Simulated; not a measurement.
**The substitutional impurity In_C in C (Fd-3m) at charge −1**

One charge state (−1) of a substitutional impurity in C (Fd-3m), run in a cell of 128 host atoms with 1 C taken out and 1 In put in.

Main program and level: unnamed code; plane-wave PAW DFT, PBEsol; relaxation and single points of a defect supercell at fixed charge in a uniform background.

### 1. Starting point

The cell holds 128 atoms: 127 C and 1 In. Cell: a = 10.052 Å, b = 10.052 Å, c = 10.052 Å, α = 60.0°, β = 60.0°, γ = 60.0°. It derives from C (space group Fd-3m). Nearest the centre at fractional (0.500, 0.500, 0.500): In85 at 0.00 Å, C86 at 1.54 Å, C54 at 1.54 Å, C78 at 1.54 Å, C84 at 1.54 Å, C53 at 2.51 Å, C55 at 2.51 Å, C83 at 2.51 Å. The cell carries charge −1.

The host's dielectric constants go in as inputs: 5.87 for the electrons alone, 5.87 with the ions, from a response run on this crystal (DFPT, PBEsol) at that run's own cell.

The cell's shortest repeat is 10.1 Å.

### 2. Relaxation, PBEsol

Each atom starts 0.05 Å or so off its site in a random direction: a symmetric start keeps its symmetry, and would miss off-centre moves and Jahn–Teller distortions. Forces are taken at one point at (¼, ¼, ¼). The cell holds 1 electron more than the neutral one, with a uniform background that keeps it neutral on the whole.

Input file qm1.relax/input.yaml:

```yaml
crystal:
  lattice:
    - [0.0, 7.10752372, 7.10752372]
    - [7.10752372, 0.0, 7.10752372]
    - [7.10752372, 7.10752372, 0.0]
  atoms:
    - { symbol: C, position: [0.0, 0.0, 0.0] }
    - { symbol: C, position: [0.0625, 0.0625, 0.0625] }
[... 19 atom lines left out ...]
    - { symbol: C, position: [0.0625, 0.5625, 0.5625] }
[... 1 atom line left out ...]
    - { symbol: C, position: [0.0625, 0.5625, 0.8125] }
[... 21 atom lines left out ...]
    - { symbol: C, position: [0.3125, 0.3125, 0.5625] }
    - { symbol: C, position: [0.25, 0.25, 0.75] }
    - { symbol: C, position: [0.3125, 0.3125, 0.8125] }
[... 3 atom lines left out ...]
    - { symbol: C, position: [0.3125, 0.5625, 0.3125] }
    - { symbol: C, position: [0.25, 0.5, 0.5] }
    - { symbol: C, position: [0.3125, 0.5625, 0.5625] }
    - { symbol: C, position: [0.25, 0.5, 0.75] }
    - { symbol: C, position: [0.3125, 0.5625, 0.8125] }
[... 2 atom lines left out ...]
    - { symbol: C, position: [0.25, 0.75, 0.25] }
    - { symbol: C, position: [0.3125, 0.8125, 0.3125] }
    - { symbol: C, position: [0.25, 0.75, 0.5] }
    - { symbol: C, position: [0.3125, 0.8125, 0.5625] }
    - { symbol: C, position: [0.25, 0.75, 0.75] }
[... 6 atom lines left out ...]
    - { symbol: C, position: [0.5625, 0.0625, 0.5625] }
[... 1 atom line left out ...]
    - { symbol: C, position: [0.5625, 0.0625, 0.8125] }
[... 3 atom lines left out ...]
    - { symbol: C, position: [0.5625, 0.3125, 0.3125] }
    - { symbol: C, position: [0.5, 0.25, 0.5] }
    - { symbol: C, position: [0.5625, 0.3125, 0.5625] }
    - { symbol: C, position: [0.5, 0.25, 0.75] }
    - { symbol: C, position: [0.5625, 0.3125, 0.8125] }
[... 1 atom line left out ...]
    - { symbol: C, position: [0.5625, 0.5625, 0.0625] }
    - { symbol: C, position: [0.5, 0.5, 0.25] }
    - { symbol: C, position: [0.5625, 0.5625, 0.3125] }
    - { symbol: In, position: [0.5, 0.5, 0.5] }
    - { symbol: C, position: [0.5625, 0.5625, 0.5625] }
    - { symbol: C, position: [0.5, 0.5, 0.75] }
    - { symbol: C, position: [0.5625, 0.5625, 0.8125] }
[... 1 atom line left out ...]
    - { symbol: C, position: [0.5625, 0.8125, 0.0625] }
    - { symbol: C, position: [0.5, 0.75, 0.25] }
    - { symbol: C, position: [0.5625, 0.8125, 0.3125] }
    - { symbol: C, position: [0.5, 0.75, 0.5] }
    - { symbol: C, position: [0.5625, 0.8125, 0.5625] }
[... 7 atom lines left out ...]
    - { symbol: C, position: [0.8125, 0.0625, 0.5625] }
[... 4 atom lines left out ...]
    - { symbol: C, position: [0.75, 0.25, 0.25] }
    - { symbol: C, position: [0.8125, 0.3125, 0.3125] }
    - { symbol: C, position: [0.75, 0.25, 0.5] }
    - { symbol: C, position: [0.8125, 0.3125, 0.5625] }
    - { symbol: C, position: [0.75, 0.25, 0.75] }
[... 2 atom lines left out ...]
    - { symbol: C, position: [0.8125, 0.5625, 0.0625] }
    - { symbol: C, position: [0.75, 0.5, 0.25] }
    - { symbol: C, position: [0.8125, 0.5625, 0.3125] }
    - { symbol: C, position: [0.75, 0.5, 0.5] }
[... 5 atom lines left out ...]
    - { symbol: C, position: [0.75, 0.75, 0.25] }
[... 4 atom lines left out ...]
    - { symbol: C, position: [0.8125, 0.8125, 0.8125] }
  host:
    repeats: [4, 4, 4]
    atoms:
      - { symbol: C, position: [0.0, 0.0, 0.0] }
      - { symbol: C, position: [0.25, 0.25, 0.25] }
total_charge: -1
basis:
  ecutwfc: 420
  xc_grid: 2
hamiltonian:
  xc: pbesol
  pseudopotentials: { kind: paw, paw: { folder: soft_1 }, xc_functional: pbe }
kpoints:
  mp_grid: { grid: [1, 1, 1], shift: [0.25, 0.25, 0.25] }
scf:
  occupations: { method: fixed }
  max_iter: 80
output:
  forces: true
  charged_corrections:
    epsilon: 5.87
    static_epsilon: 5.87
    defect_position: [0.5, 0.5, 0.5]
relax:
  f_tol: 0.02
  max_steps: 80
  random_displacement: { amplitude: 0.05, seed: 8488 }
checkpoint:
  write: "../qm1.relax.run"
  compress: false
  write_wavefunctions: true
  write_every: 100000
```

Command:

```
$ dft run input.yaml --threads 4 --pin off --max-ram 7536MiB --backend cpu --events-out ev --progress --plain --runs-dir out
```

Numbers of over 12 decimals in the logs are rounded to 6 here.

Log:

```text
[... repeated set-up lines and file paths are left out, and long positions are rounded to six places ...]
Engine: dft, aarch64-unknown-linux-gnu
Pseudopotentials: kind: paw
Pseudopotential: C, paw, valence charge 4, recommended cutoff 420 eV (normal), soft_1/C.paw
Pseudopotential: In, paw, valence charge 13, recommended cutoff 420 eV (normal), soft_1/In.paw
Functional definition: PBEsol
  exchange = pbesol_x
  correlation = pbesol_c
Crystal: 128 atoms, lattice volume = 718.100 Å³
Basis set: ecut = 420 eV, 14163 PW (Γ), exchange–correlation on 144×144×144 points (8 copies of the dense FFT grid, shifted against one another)
Bands: 389, of which v1, the nominal top of the filled ones, is band 261 counted from 1 (260 counted from 0)
Symmetry: 1 space group operations
k-points: 1
Non-local potential: C, projectors of the file, l = 0: 2, l = 1: 2, l = 2: 1
Non-local potential: In, projectors of the file, l = 0: 2, l = 1: 2, l = 2: 2, l = 3: 1
PAW form: soft (Blöchl's): semilocal exchange-correlation on the pseudo side does not see the compensation charge
PAW frozen core: C, regenerated for the run's functional, and the local potential with it (the file was generated under x = pbe(κ = 0.804, μ = 0.219515), c = pbe(β = 0.066725))
PAW frozen core: In, regenerated for the run's functional, and the local potential with it (the file was generated under x = pbe(κ = 0.804, μ = 0.219515), c = pbe(β = 0.066725))
PAW one-centre angular grid: C, 110 points (default); XC on 64 Gauss nodes
PAW one-centre angular grid: In, 590 points (default); XC on 64 Gauss nodes
Initial density: superposition of atomic densities (chi_scale 0.1, normalization cell, long waves kept (reshape's long-wave potential 0.33 eV rms))
Initial wavefunctions: pseudopotential atomic-orbital guess
Functional: x = pbesol(κ = 0.804, μ = 0.123457), c = pbesol(β = 0.046)
SCF iter   1: F=—  HF=-36834.590081 eV  |F-HF|=—  |Δ(HF+E_count)|=         —  Δρ=1.47e-1  dr2=1.34e2  ethr=3.10e-3  ⟨swp⟩=6.0  Hψ=1351  notcnv=0  defer=122
preconditioner: auto → Resta (q_TF=auto, 2.587 Å⁻¹)  ε∞=4.3  [insulator: Δε(μ)=4.387 eV  Ē_g=17.410 eV  n_scr=180 (ndim 8)  ℏωp=31.7 eV  f_vac=0.000  ε∞_Penn≈4.3]
SCF iter   2: F=—  HF=-36800.304151 eV  |F-HF|=—  |Δ(HF+E_count)|=    3.43e1  Δρ=7.63e-2  dr2=3.18e1  ethr=3.10e-3  ⟨swp⟩=4.0  Hψ=730  notcnv=0  defer=125
SCF iter   3: F=—  HF=-36788.547333 eV  |F-HF|=—  |Δ(HF+E_count)|=    1.18e1  Δρ=1.42e-2  dr2=1.46e0  ethr=3.10e-3  ⟨swp⟩=3.0  Hψ=673  notcnv=0  defer=122
SCF iter   4: F=—  HF=-36788.156405 eV  |F-HF|=—  |Δ(HF+E_count)|=   3.91e-1  Δρ=3.85e-3  dr2=6.91e-2  ethr=2.79e-4  ⟨swp⟩=4.0  Hψ=648  notcnv=0  defer=125
SCF iter   5: F=—  HF=-36788.185095 eV  |F-HF|=—  |Δ(HF+E_count)|=   2.87e-2  Δρ=1.14e-3  dr2=4.06e-3  ethr=1.32e-5  ⟨swp⟩=4.0  Hψ=674  notcnv=0  defer=126
SCF iter   6: F=—  HF=-36788.186725 eV  |F-HF|=—  |Δ(HF+E_count)|=   1.63e-3  Δρ=2.21e-4  dr2=2.37e-4  ethr=7.77e-7  ⟨swp⟩=3.0  Hψ=662  notcnv=0  defer=126
SCF iter   7: F=-36788.186726 eV  HF=-36788.186722 eV  |F-HF|=4.39e-6  |Δ(HF+E_count)|=   2.66e-6  Δρ=4.19e-5  dr2=6.00e-6  ethr=1.92e-9  ⟨swp⟩=5.0  Hψ=1613  notcnv=0
SCF 1 converged in 7 iterations: F = -36788.186726 eV  dr2 = 6.00e-6
  greatest PAW one-centre occupation: 0.997 electrons in one spin orbital (limit 2), on the In atom at site 84 (counted from 0), in its partial waves of l = 2
relax step   1: F+E_penalty+E_count = -36788.18672648 eV  Δ(F+E_penalty+E_count) = +0.000e0 eV  max|allowed force component| = 2.625e1 eV/Å  Δτ_max = 0.0000 Å  (7 SCF iters, dr2 threshold 1.00e-5 eV, accepted)
[... the SCF cycles and remarks between the steps are left out from here to the last step ...]
relax step   2: F+E_penalty+E_count = -36810.51837223 eV  Δ(F+E_penalty+E_count) = -2.233e1 eV  max|allowed force component| = 9.719e0 eV/Å  Δτ_max = 0.1962 Å  (5 SCF iters, dr2 threshold 1.00e-4 eV, accepted)
relax step   3: F+E_penalty+E_count = -36818.11867280 eV  Δ(F+E_penalty+E_count) = -7.600e0 eV  max|allowed force component| = 2.376e-1 eV/Å  Δτ_max = 0.2000 Å  (5 SCF iters, dr2 threshold 1.00e-4 eV, accepted)
relax step   4: F+E_penalty+E_count = -36818.12316326 eV  Δ(F+E_penalty+E_count) = -4.490e-3 eV  max|allowed force component| = 2.158e-1 eV/Å  Δτ_max = 0.0136 Å  (5 SCF iters, dr2 threshold 3.53e-6 eV, accepted)
relax step   5: F+E_penalty+E_count = -36818.14023562 eV  Δ(F+E_penalty+E_count) = -1.707e-2 eV  max|allowed force component| = 3.870e-2 eV/Å  Δτ_max = 0.0075 Å  (4 SCF iters, dr2 threshold 2.91e-6 eV, accepted)
SCF iter   1: F=—  HF=-36818.141257 eV  |F-HF|=—  |Δ(HF+E_count)|=         —  Δρ=1.55e-4  dr2=1.13e-4  ethr=2.66e-7  ⟨swp⟩=5.0  Hψ=736  notcnv=0  defer=126
SCF iter   2: F=—  HF=-36818.141217 eV  |F-HF|=—  |Δ(HF+E_count)|=   3.95e-5  Δρ=7.70e-5  dr2=2.42e-5  ethr=2.16e-8  ⟨swp⟩=2.0  Hψ=446  notcnv=0  defer=122
SCF iter   3: F=—  HF=-36818.140517 eV  |F-HF|=—  |Δ(HF+E_count)|=   7.00e-4  Δρ=1.11e-5  dr2=6.23e-7  ethr=4.63e-9  ⟨swp⟩=3.0  Hψ=472  notcnv=0  defer=121
SCF iter   4: F=-36818.140517 eV  HF=-36818.140517 eV  |F-HF|=1.33e-8  |Δ(HF+E_count)|=   1.34e-7  Δρ=2.68e-6  dr2=4.07e-8  ethr=1.92e-11  ⟨swp⟩=5.0  Hψ=1040  notcnv=0
SCF 6 converged in 4 iterations: F = -36818.140517 eV  dr2 = 4.07e-8
relax step   6: F+E_penalty+E_count = -36818.14051679 eV  Δ(F+E_penalty+E_count) = -2.812e-4 eV  max|allowed force component| = 8.275e-3 eV/Å  Δτ_max = 0.0013 Å  (4 SCF iters, accepted)
NSCF: frozen V_eff on 1 k-points
the band table was solved once a step of the walk had ended and its energy, with any forces and stress, was formed, with the checks that follow a solve (1835 applications of the Hamiltonian). They found nothing against the state; [...]
SCF converged after 4 iterations
Free energy (F): -36818.140517 eV
Harris-Foulkes:  -36818.140517 eV  (|F-HF|=1.33e-8)
Internal energy: -36818.140517 eV  (E = F + TS)
E sigma→0 (E₀):  -36818.140517 eV
Fermi energy:    15.127898 eV
--- Per-component energies (eV) ---
  E_band       = 2466.750582
  E_kinetic    = 11768.634411
  E_local      = -7775.258337  (includes V_loc(G=0)·N_el)
  E_nonlocal   = 3257.477599
  E_hartree    = 2049.312420
  E_xc         = -6202.964484
  E_vxc        = -7600.929607  (∫ρ·V_xc dr)
  E_paw        = -16350.106848  (= ΣΔE_a)
  E_vpaw       = -1281.799799  (= ΣTr[D̂ρ^β])
  E_aug_tail   = 0.002713  (compensation charges beyond the density's cutoff)
  E_ewald      = -23568.153656
  E_core_change = 2.915665  (= ΣΔE_core)
  E_smearing   = -0.000000  (= −TS)
  E_closure    = -0.000000  (closes the sum)
  E_deformation_potential = -22.217093  (in the stress; not in F)
  Σ components = -36818.140517   (vs F -36818.140517, Δ=0.00e0)
--- Forces (eV/Å), atoms counted from 1 ---
  atom   1  C     -0.00090370    -0.00026528     0.00011717
  atom   2  C      0.00215191     0.00099497     0.00096195
  [... 50 atoms left out ...]
  atom  53  C      0.00095461     0.00120020     0.00186872
  atom  54  C      0.00581140    -0.00219720    -0.00479558
  atom  55  C     -0.00013395     0.00105437     0.00219397
  [... 5 atoms left out ...]
  atom  61  C      0.00009602     0.00299061     0.00213368
  [... 16 atoms left out ...]
  atom  78  C      0.00285365     0.00428425     0.00096742
  atom  79  C     -0.00036401    -0.00135108     0.00128125
  [... 4 atoms left out ...]
  atom  84  C      0.00095420    -0.00090694    -0.00095744
  atom  85  In    -0.00827490     0.00204438    -0.00281148
  atom  86  C      0.00203773    -0.00644937    -0.00045393
  atom  87  C     -0.00237853    -0.00312398     0.00285719
  [... 41 atoms left out ...]
  max |Σ_I F_I| component: 6.70e-5 eV/Å
--- Charged-cell corrections in eV (Makov–Payne, q = -1.000 e, ε = 5.870) ---
  F (periodic)     = -36818.140517  (uncorrected; the corrections below are reported, never added to it)
  E_corr1          = +0.395605  (monopole, q²α_M/2εL)
  F Makov-Payne    = -36817.744912  (F + E_corr1; no measured alignment; for a localised charge, not one spread in a band: unchecked)
  no potential alignment in this run, which stands beside a crystal: run the host's input off dft write-host-input, and read the two finished runs by dft place-levels (neither reads a slab, a wire or a sheet, whose cell leaves a vacuum)
--- Band table (eV) ---
  k-point 0: bands = ["-7.8237", "-6.9591", "-6.4157", "-6.4156", [... 381 left out ...] "24.7030", "24.7476", "24.7556", "24.7936"]
--- Relaxed structure (6 steps of the walk, 6 accepted, 0 SCFs on fresh bases) ---
  F+E_penalty+E_count = -36818.14051679 eV   max|allowed force component| = 8.275e-3 eV/Å
  atoms:
    - { symbol: C, position: [-0.000313, -3.722652358021384e-5, 0.000244] }
    - { symbol: C, position: [0.062242, 0.062510, 0.062793] }
    [... 50 atoms left out ...]
    - { symbol: C, position: [0.241227, 0.501964, 0.502252] }
    - { symbol: C, position: [0.269828, 0.576566, 0.576831] }
    - { symbol: C, position: [0.240859, 0.502053, 0.754813] }
    [... 5 atoms left out ...]
    - { symbol: C, position: [0.240848, 0.754545, 0.502330] }
    [... 16 atoms left out ...]
    - { symbol: C, position: [0.576281, 0.270114, 0.576827] }
    - { symbol: C, position: [0.501776, 0.241140, 0.754815] }
    [... 4 atoms left out ...]
    - { symbol: C, position: [0.576299, 0.576568, 0.270366] }
    - { symbol: In, position: [0.499907, 0.500225, 0.500466] }
    - { symbol: C, position: [0.576616, 0.576849, 0.577165] }
    - { symbol: C, position: [0.501854, 0.502116, 0.754663] }
    [... 41 atoms left out ...]
```

Elapsed: 89 s, on 4 threads of Arm Neoverse V1, shared host; peak memory 1.9 GiB; 5.5 min of CPU time.

Relaxation path:

```csv
step,energy less that of the first step (eV),largest force component (eV/Å)
1,0.0000,26.2546
2,-22.3316,9.7187
3,-29.9319,0.2376
4,-29.9364,0.2158
5,-29.9535,0.0387
6,-29.9538,0.0083
```

The atoms that moved most (Å, from the sites as typed, ahead of the random displacement, the mean shift of all atoms taken out):

```csv
atom,dx,dy,dz,length
C86,0.204,0.205,0.204,0.354
C84,-0.201,-0.201,0.200,0.348
C54,0.200,-0.201,-0.201,0.348
C78,-0.201,0.200,-0.201,0.348
C61,0.047,-0.049,-0.031,0.074
C115,-0.049,-0.031,0.047,0.074
C91,-0.031,-0.049,0.047,0.074
C55,0.047,-0.031,-0.048,0.074
```

The largest force component ends at 0.0083 eV/Å, within the tolerance of 0.02 eV/Å. The energy fell by 29.95 eV, counted from the randomly displaced start.

Neighbours of In85 at the end:

```csv
atom,distance (Å)
C86,1.888
C54,1.888
C84,1.888
C78,1.889
C93,2.574
C117,2.574
C87,2.575
C61,2.580
C91,2.580
C55,2.580
C115,2.581
C79,2.581
C109,2.581
C83,2.583
C53,2.583
C77,2.583
```

(Continued in part 2 of 2.)

[Logs are printed without paths, hosts, clocks, repeated set-up lines and the standing remarks that a program may print on its own settings, such as how far it seeks lower states.]

[Hosts, paths, dates, database ids (printed as entryN), source tags and the programs' standing remarks are cut or masked in the printed files.]

[A defect's name tells the site on which it was built; relaxed atoms can leave that site.]

[For some hosts the program warned that the k-mesh of the response run may be too coarse for force constants and the static dielectric constant; such warnings are not shown here.]
